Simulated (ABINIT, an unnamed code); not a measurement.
# GaAs (F-43m): elastic constants by linear response, part 2 of 3

Aim: elastic and dielectric response of GaAs (F-43m).

ABINIT 10.8.3; DFT LDA, scalar-relativistic, plane waves, HGH norm-conserving pseudopotentials.

So far. Step 3 (Relaxing the cell and atoms): The volume changes by -6.5 % in this run and stands -6.5 % from the first cell. The relaxed cell has a = 5.528 Å (conventional setting).

### Step 6. Zone-centre response

The derivative of the wavefunctions by k comes first, since the response to a field is built on it; then the field and the displacements that symmetry doesn't supply are solved at q = 0. Strain perturbations add the elastic and piezoelectric tensors.

It reads the wavefunctions written in step 4.

Input file dfpt_gamma.abi:

```
ndtset 2

# common to the responses
getwfk_filepath "gso_WFK"
kptopt 2
nqpt 1
qpt 0.0 0.0 0.0
asr 0
chneut 0

# d/dk
rfelfd1 2
rfdir1 1 1 1
iscf1 -3
tolwfr1 1.0d-20

# displacements, field, strain
rfphon2 1
rfatpol2 1 2
rfdir2 1 1 1
rfelfd2 3
getddk2 1
rfstrs2 3
tolvrs2 1.0d-10
prtwf2 0

# basis, mesh and filling
ecut 26.0
ecutsm 3.0
ixc 7
ngkpt 8 8 8
nshiftk 4
shiftk 
    0.5 0.5 0.5
    0.5 0.0 0.0
    0.0 0.5 0.0
    0.0 0.0 0.5
istwfk *1
occopt 1
nband 4
nstep 100
diemac 9.0
prtebands 0
prtgsr 0
useylm 1

# cell and atoms
acell 3*1.0 Angstrom
rprim 
    -2.763938636 0.0 2.763938636
    0.0 2.763938636 2.763938636
    -2.763938636 2.763938636 0.0
ntypat 2
znucl 31 33
natom 2
typat 1 2
xred 
    0.0 0.0 0.0
    0.25 0.25 0.25
pp_dirpath "./pseudo"
pseudos "Ga.hgh, As.hgh"
```

Command:

```bash
> OMP_NUM_THREADS=1 mpirun -n 8 abinit dfpt_gamma.abi > dfpt_gamma.log
```

Numbers of over 12 decimals in the logs are rounded to 6 here.

dfpt_gamma.abo, the main output file:

```text
[banners, grids, parts of the stress and lines that vanish by symmetry left out]
- input  file    -> dfpt_gamma.abi
- output file    -> dfpt_gamma.abo
- root for input  files -> dfpt_gammai
[...]
DATASET    1 : space group F-4 3 m (#216); Bravais cF (face-center cubic)
[...]
nfft =       46656          nkpt =        1024
[...]
DATASET    2 : space group F-4 3 m (#216); Bravais cF (face-center cubic)
[...]
nfft =       46656          nkpt =        1024
[...]
== DATASET  1 ==================================================================
[...]
cutoff_energies: {ecut:  26.0, pawecutdg:  -1.0, }
[...]
Exchange-correlation functional for the present dataset will be:
  LDA: Perdew-Wang 92 LSD fit to Ceperley-Alder data - ixc=7
[...]
- 33.00000   5.00000     10605                znucl, zion, pspdat
[...]
Perturbation : derivative vs k along direction   1
[...]
-ETOT  1  -9.263429     -9.263E+00 2.263E+01 0.000E+00
 ETOT  2  -9.288924     -2.549E-02 5.557E-02 0.000E+00
 ETOT  3  -9.289321     -3.976E-04 1.045E-03 0.000E+00
 ETOT  4  -9.289338     -1.674E-05 7.965E-05 0.000E+00
 ETOT  5  -9.289339     -9.755E-07 3.378E-06 0.000E+00
[...]
At SCF step   18   max residual=  9.99E-21 < tolwfr=  1.00E-20 =>converged.
[...]
Perturbation : derivative vs k along direction   2
[...]
-ETOT  1  -9.263429     -9.263E+00 2.263E+01 0.000E+00
[...]
At SCF step   18   max residual=  9.99E-21 < tolwfr=  1.00E-20 =>converged.
[...]
Perturbation : derivative vs k along direction   3
[...]
-ETOT  1  -9.263429     -9.263E+00 2.263E+01 0.000E+00
[...]
At SCF step   18   max residual=  9.99E-21 < tolwfr=  1.00E-20 =>converged.
[...]
1        1       3.9943336885    0.0000000000
     1        2      -1.9971668442   -0.0000000000
     1        3      -1.9971668442   -0.0000000000
     2        1      -1.9971668442   -0.0000000000
     2        2       3.9943336885    0.0000000000
     2        3       1.9971668442    0.0000000000
     3        1      -1.9971668442   -0.0000000000
     3        2       1.9971668442    0.0000000000
     3        3       3.9943336885    0.0000000000
[...]
== DATASET  2 ==================================================================
[...]
cutoff_energies: {ecut:  26.0, pawecutdg:  -1.0, }
[...]
Exchange-correlation functional for the present dataset will be:
  LDA: Perdew-Wang 92 LSD fit to Ceperley-Alder data - ixc=7
[...]
Perturbation : displacement of atom   1   along direction   1
[...]
-ETOT  1   7.202695     -3.715E+01 1.278E-01 7.059E+03
[...]
At SCF step    9       vres2   =  3.29E-12 < tolvrs=  1.00E-10 =>converged.
[...]
Perturbation : displacement of atom   2   along direction   1
[...]
-ETOT  1   27.526645349673     -1.476E+02 5.025E-01 7.017E+04
[...]
At SCF step   10       vres2   =  5.91E-12 < tolvrs=  1.00E-10 =>converged.
[...]
Perturbation : homogeneous electric field along direction   1
[...]
-ETOT  1  -264.36023209132     -2.644E+02 5.431E+01 2.517E+04
[...]
At SCF step   10       vres2   =  1.18E-11 < tolvrs=  1.00E-10 =>converged.
[...]
-ETOT  1   1.760822     -5.751E+00 2.023E+02 1.664E+03
[...]
At SCF step    9       vres2   =  6.01E-11 < tolvrs=  1.00E-10 =>converged.
[...]
-ETOT  1   1.760895     -5.751E+00 2.023E+02 1.664E+03
[...]
-ETOT  1   1.760771     -5.751E+00 2.023E+02 1.664E+03
[...]
-ETOT  1   1.284933     -3.927E+00 3.476E+02 1.854E+03
[...]
-ETOT  1   1.285150     -3.927E+00 3.476E+02 1.854E+03
[...]
At SCF step    9       vres2   =  2.27E-12 < tolvrs=  1.00E-10 =>converged.
[...]
-ETOT  1   1.284681     -3.927E+00 3.476E+02 1.853E+03
[...]
ETOT  8  0.794117     -2.173E-11 4.411E-11 2.110E-10
 ETOT  9  0.794117     -7.612E-13 1.147E-12 1.687E-12
 At SCF step    9       vres2   =  1.69E-12 < tolvrs=  1.00E-10 =>converged.
[...]
Dielectric tensor, in cartesian coordinates,
[...]
1    4   1    4        12.1500760039        -0.0000000000
   1    4   2    4         0.0000000000        -0.0000000000
   1    4   3    4         0.0000000000        -0.0000000000
   2    4   1    4         0.0000000000        -0.0000000000
   2    4   2    4        12.1500760039        -0.0000000000
   2    4   3    4        -0.0000000000        -0.0000000000
   3    4   1    4         0.0000000000        -0.0000000000
   3    4   2    4        -0.0000000000        -0.0000000000
   3    4   3    4        12.1500760039        -0.0000000000
  Effective charges, in cartesian coordinates,
[...]
1    1   1    4         2.0016803375         0.0000000000
   2    1   1    4        -0.0000000000         0.0000000000
   3    1   1    4         0.0000000000         0.0000000000
   1    2   1    4        -2.0044393759         0.0000000000
   2    2   1    4         0.0000000000         0.0000000000
[...]
Effective charges, in cartesian coordinates,
[...]
Rigid-atom elastic tensor , in cartesian coordinates,
[...]
Rigid-atom proper piezoelectric tensor, in cartesian coordinates,
[...]
2    4   2    6         0.0132306986         0.0000000000
   2    4   3    6         0.0000000000         0.0000000000
   3    4   1    5         0.0000000000         0.0000000000
   3    4   2    5         0.0000000000         0.0000000000
   3    4   3    5        -0.0000000000         0.0000000000
   3    4   1    6         0.0000000000         0.0000000000
   3    4   2    6         0.0000000000         0.0000000000
   3    4   3    6         0.0132307003         0.0000000000
  Phonon wavevector (reduced coordinates) :  0.00000  0.00000  0.00000
 Phonon energies in Hartree :
[...]
Phonon frequencies in cm-1    :
-  6.508678E-01  6.508678E-01  6.508680E-01  2.716948E+02  2.716948E+02
-  2.716948E+02
  Phonon at Gamma, with non-analyticity in the
[...]
Phonon energies in Hartree :
[...]
Phonon frequencies in cm-1    :
-  6.508678E-01  6.508678E-01  6.541909E-01  2.716948E+02  2.716948E+02
-  2.906408E+02
  Phonon at Gamma, with non-analyticity in the
[...]
Phonon energies in Hartree :
[...]
Phonon frequencies in cm-1    :
-  6.508678E-01  6.508680E-01  6.541907E-01  2.716948E+02  2.716948E+02
-  2.906408E+02
  Phonon at Gamma, with non-analyticity in the
[...]
Phonon energies in Hartree :
[...]
Phonon frequencies in cm-1    :
-  6.508678E-01  6.508680E-01  6.541907E-01  2.716948E+02  2.716948E+02
-  2.906408E+02
[...]
fcart2     0.0000000000E+00  0.0000000000E+00  0.0000000000E+00
           strten2     0.0000000000E+00  0.0000000000E+00  0.0000000000E+00
================================================================================
```

This step gave:

| Quantity | Value |
| --- | --- |
| miss of the charge sum rule | 0.002759 e |
| largest acoustic frequency at the zone centre before the sum rule | 0.65 cm⁻¹ |
| highest optical zone-centre mode (no LO-TO term) | 271.7 cm⁻¹ |
| lowest optical zone-centre mode | 271.7 cm⁻¹ |
| mean high-frequency dielectric constant | 12.15 |
| largest Born charge in size (third of the trace) | 2.004 e |

Born charge (rows field, columns displacement), before the sum rule (e), principal values of the symmetric part by kind of site:

```csv
atom,atoms with these values,low,middle,high,mean
Ga1,1,2.00,2.00,2.00,2.00
As2,1,-2.00,-2.00,-2.00,-2.00
```

In full for Ga1:

```
2.00 0.00 0.00
0.00 2.00 0.00
0.00 0.00 2.00
```

High-frequency dielectric tensor:

```
12.15  0.00  0.00
 0.00 12.15  0.00
 0.00  0.00 12.15
```

The acoustic modes at Γ come out as far as 0.7 cm⁻¹ from zero, where they should vanish, a small numerical error; the Born charges miss their sum rule by 0.0028 e, which is good.

### Step 7. Zone-centre analysis

anaddb reads the merged derivatives, imposes the acoustic sum rule and charge neutrality, and adds the LO-TO term along chosen directions. Relaxed-ion constants follow from the clamped ones, the internal strain and the force constants.

Input file anaddb.abi:

```
ddb_filepath "gamma_DDB"
output_file "anaddb.abo"
outdata_prefix "anaddb"
asr 1
chneut 1
enunit 2
eivec 1
nph1l 1
qph1l 0.0 0.0 0.0 1.0
dieflag 3
nph2l 3
qph2l 
    1.0 0.0 0.0 0.0
    0.0 0.0 1.0 0.0
    1.0 1.0 1.0 0.0
elaflag 3
instrflag 1
piezoflag 3
```

Input file mrgddb.in:

```
gamma_DDB
merged
2
dfpt_gammao_DS2_DDB
gso_DDB
```

Command:

```bash
> mrgddb < mrgddb.in > mrgddb.log
> OMP_NUM_THREADS=1 anaddb anaddb.abi > anaddb.log
```

anaddb.abo, the main output file:

```text
[banners, grids, parts of the stress and lines that vanish by symmetry left out]
-outvars_anaddb: echo values of input variables ----------------------

 Flags :
[...]
Dielectric Tensor and Effective Charges
[...]
Effective charge tensors after
[...]
Phonon wavevector (reduced coordinates) :  0.00000  0.00000  0.00000
 Phonon energies in Hartree :
[...]
Phonon energies in meV     :
-  0.000000E+00  0.000000E+00  0.000000E+00  3.368577E+01  3.368577E+01
-  3.368577E+01
 Phonon frequencies in cm-1    :
-  0.000000E+00  0.000000E+00  0.000000E+00  2.716941E+02  2.716941E+02
-  2.716941E+02
 Phonon frequencies in Thz     :
-  0.000000E+00  0.000000E+00  0.000000E+00  8.145184E+00  8.145184E+00
-  8.145184E+00
 Phonon energies in Kelvin  :
-  0.000000E+00  0.000000E+00  0.000000E+00  3.909072E+02  3.909072E+02
-  3.909072E+02
[...]
-  1  0.00000000E+00  0.00000000E+00  1.94746134E-03
-     0.00000000E+00  0.00000000E+00  0.00000000E+00
-  2  0.00000000E+00  0.00000000E+00  1.94746140E-03
-     0.00000000E+00  0.00000000E+00  0.00000000E+00
[...]
-  1  0.00000000E+00 -1.94746134E-03  0.00000000E+00
-     0.00000000E+00  0.00000000E+00  0.00000000E+00
-  2  0.00000000E+00 -1.94746140E-03  0.00000000E+00
-     0.00000000E+00  0.00000000E+00  0.00000000E+00
[...]
-  1  1.94746134E-03  0.00000000E+00  0.00000000E+00
-     0.00000000E+00  0.00000000E+00  0.00000000E+00
-  2  1.94746140E-03  0.00000000E+00  0.00000000E+00
-     0.00000000E+00  0.00000000E+00  0.00000000E+00
[...]
-  1  0.00000000E+00  0.00000000E+00 -2.01875827E-03
-     0.00000000E+00  0.00000000E+00  0.00000000E+00
-  2  0.00000000E+00  0.00000000E+00  1.87868247E-03
-     0.00000000E+00  0.00000000E+00  0.00000000E+00
[...]
-  1  0.00000000E+00  2.01875827E-03  0.00000000E+00
-     0.00000000E+00  0.00000000E+00  0.00000000E+00
-  2  0.00000000E+00 -1.87868247E-03  0.00000000E+00
-     0.00000000E+00  0.00000000E+00  0.00000000E+00
[...]
-  1  2.01875827E-03  0.00000000E+00  0.00000000E+00
-     0.00000000E+00  0.00000000E+00  0.00000000E+00
-  2 -1.87868247E-03  0.00000000E+00  0.00000000E+00
-     0.00000000E+00  0.00000000E+00  0.00000000E+00
[...]
-     1          0.000000    -0.000000    -0.000000     0.000000
-     2         -0.000000     0.000000    -0.000000     0.000000
-     3         -0.000000    -0.000000     0.000000     0.000000
-     4          0.000072    -0.000083    -2.830927     2.830927
-     5          0.000065     2.830927    -0.000083     2.830927
-     6          2.830927    -0.000065     0.000072     2.830927
[...]
-   1     Real    0.0000E+00  0.0000E+00  0.0000E+00  0.0000E+00  0.0000E+00  0.0000E+00  0.0000E+00
[...]
-   2     Real    0.0000E+00  0.0000E+00  0.0000E+00  0.0000E+00  0.0000E+00  0.0000E+00  0.0000E+00
[...]
-   3     Real    0.0000E+00  0.0000E+00  0.0000E+00  0.0000E+00  0.0000E+00  0.0000E+00  0.0000E+00
[...]
-   4     Real    3.9921E-14  5.2378E-14  6.0946E-05 -4.5728E-14 -1.5598E-09  1.7867E-09  6.0946E-05
[...]
-   5     Real    3.2415E-14  6.0946E-05  5.2376E-14  1.4056E-09 -4.1204E-14 -1.7866E-09  6.0946E-05
[...]
-   6     Real    6.0946E-05  3.2413E-14  3.9924E-14 -1.4055E-09  1.5599E-09 -3.5973E-14  6.0946E-05
[...]
Phonon at Gamma, with non-analyticity in the
[...]
Phonon energies in Hartree :
[...]
Phonon energies in meV     :
-  0.000000E+00  0.000000E+00  0.000000E+00  3.368577E+01  3.368577E+01
-  3.603490E+01
 Phonon frequencies in cm-1    :
-  0.000000E+00  0.000000E+00  0.000000E+00  2.716941E+02  2.716941E+02
-  2.906410E+02
 Phonon frequencies in Thz     :
-  0.000000E+00  0.000000E+00  0.000000E+00  8.145184E+00  8.145184E+00
-  8.713199E+00
 Phonon energies in Kelvin  :
-  0.000000E+00  0.000000E+00  0.000000E+00  3.909072E+02  3.909072E+02
-  4.181676E+02
[...]
-  1  0.00000000E+00  0.00000000E+00  1.94746134E-03
-     0.00000000E+00  0.00000000E+00  0.00000000E+00
-  2  0.00000000E+00  0.00000000E+00  1.94746140E-03
-     0.00000000E+00  0.00000000E+00  0.00000000E+00
[...]
Phonon at Gamma, with non-analyticity in the
[...]
Phonon energies in Hartree :
[...]
Phonon energies in meV     :
-  0.000000E+00  0.000000E+00  0.000000E+00  3.368577E+01  3.368577E+01
-  3.603490E+01
 Phonon frequencies in cm-1    :
-  0.000000E+00  0.000000E+00  0.000000E+00  2.716941E+02  2.716941E+02
-  2.906410E+02
 Phonon frequencies in Thz     :
-  0.000000E+00  0.000000E+00  0.000000E+00  8.145184E+00  8.145184E+00
-  8.713199E+00
 Phonon energies in Kelvin  :
-  0.000000E+00  0.000000E+00  0.000000E+00  3.909072E+02  3.909072E+02
-  4.181676E+02
[...]
Phonon at Gamma, with non-analyticity in the
[...]
Phonon energies in Hartree :
[...]
Phonon energies in meV     :
-  0.000000E+00  0.000000E+00  0.000000E+00  3.368577E+01  3.368577E+01
-  3.603490E+01
 Phonon frequencies in cm-1    :
-  0.000000E+00  0.000000E+00  0.000000E+00  2.716941E+02  2.716941E+02
-  2.906410E+02
 Phonon frequencies in Thz     :
-  0.000000E+00  0.000000E+00  0.000000E+00  8.145184E+00  8.145184E+00
-  8.713199E+00
 Phonon energies in Kelvin  :
-  0.000000E+00  0.000000E+00  0.000000E+00  3.909072E+02  3.909072E+02
-  4.181676E+02
[...]
-  1  0.00000000E+00 -1.94746134E-03  0.00000000E+00
-     0.00000000E+00  0.00000000E+00  0.00000000E+00
-  2  0.00000000E+00 -1.94746140E-03  0.00000000E+00
-     0.00000000E+00  0.00000000E+00  0.00000000E+00
[...]
-  1  1.94746134E-03  0.00000000E+00  0.00000000E+00
-     0.00000000E+00  0.00000000E+00  0.00000000E+00
-  2  1.94746140E-03  0.00000000E+00  0.00000000E+00
-     0.00000000E+00  0.00000000E+00  0.00000000E+00
[...]
-  1  2.67142751E-04  1.27503380E-03 -1.54217655E-03
-     0.00000000E+00  0.00000000E+00  0.00000000E+00
-  2 -2.48606489E-04 -1.18656289E-03  1.43516938E-03
-     0.00000000E+00  0.00000000E+00  0.00000000E+00
[...]
-  1  1.62651715E-03 -1.04461099E-03 -5.81906167E-04
-     0.00000000E+00  0.00000000E+00  0.00000000E+00
-  2 -1.51365784E-03  9.72128453E-04  5.41529383E-04
-     0.00000000E+00  0.00000000E+00  0.00000000E+00
[...]
Direction                     Dielectric constant
[...]
Elastic Tensor (clamped ion) (unit:10^2GP):
[...]
Elastic Tensor (relaxed ion) (unit:10^2GP):
[...]
Calculation of the tensor related to piezoelectric effetc
[...]
Proper piezoelectric constants (clamped ion) (unit:c/m^2)
[...]
Increase cutoff energy or k-points sampling.
[...]
Proper piezoelectric constants (relaxed ion) (unit:c/m^2)
[...]
0.00000000      0.22242264      0.00000000
      0.00000000      0.00000000      0.22242273
-
```

Read from the output:

- mean static dielectric constant: 13.90
- highest mode moved by the LO-TO term: 290.6 cm⁻¹

No LO-TO term; unit eigenvectors of the mass-weighted matrix, from anaddb's displacements. The modes at Γ (shares of kinetic energy by element, %):

```csv
mode,frequency (cm⁻¹),symmetry,Ga %,As %
1,0.0,acoustic,48,52
2,0.0,acoustic,48,52
3,0.0,acoustic,48,52
4,271.7,T2,52,48
5,271.7,T2,52,48
6,271.7,T2,52,48
```

Displacements in mode 4 (271.7 cm⁻¹), the largest set to 1:
```
Ga1  0.00  0.00 -1.00
As2  0.00  0.00  0.93
```

Trace of the oscillator strength, degenerate modes summed. Infrared lines, with heights relative to the strongest:

```csv
position (cm⁻¹),lines merged,"IR intensity, relative"
272,3,100
```

Static dielectric tensor (ions relaxed, fixed cell):

```
13.90  0.00  0.00
 0.00 13.90  0.00
 0.00  0.00 13.90
```

The elastic and piezoelectric tensors in this log are not taken as results: a check by finite strains did not confirm the stiffness within 3 %.

The rule moves no optical mode by more than 0.1 cm⁻¹.

(Continued in part 3 of 3.)

[Host names and launcher messages were left out of these logs when they were recorded.]

[Logs are printed without paths, hosts, clocks, repeated set-up lines and the standing remarks that a program may print on its own settings, such as how far it seeks lower states.]

[Hosts, paths, dates, database ids (printed as entryN), source tags and the programs' standing remarks are cut or masked in the printed files.]
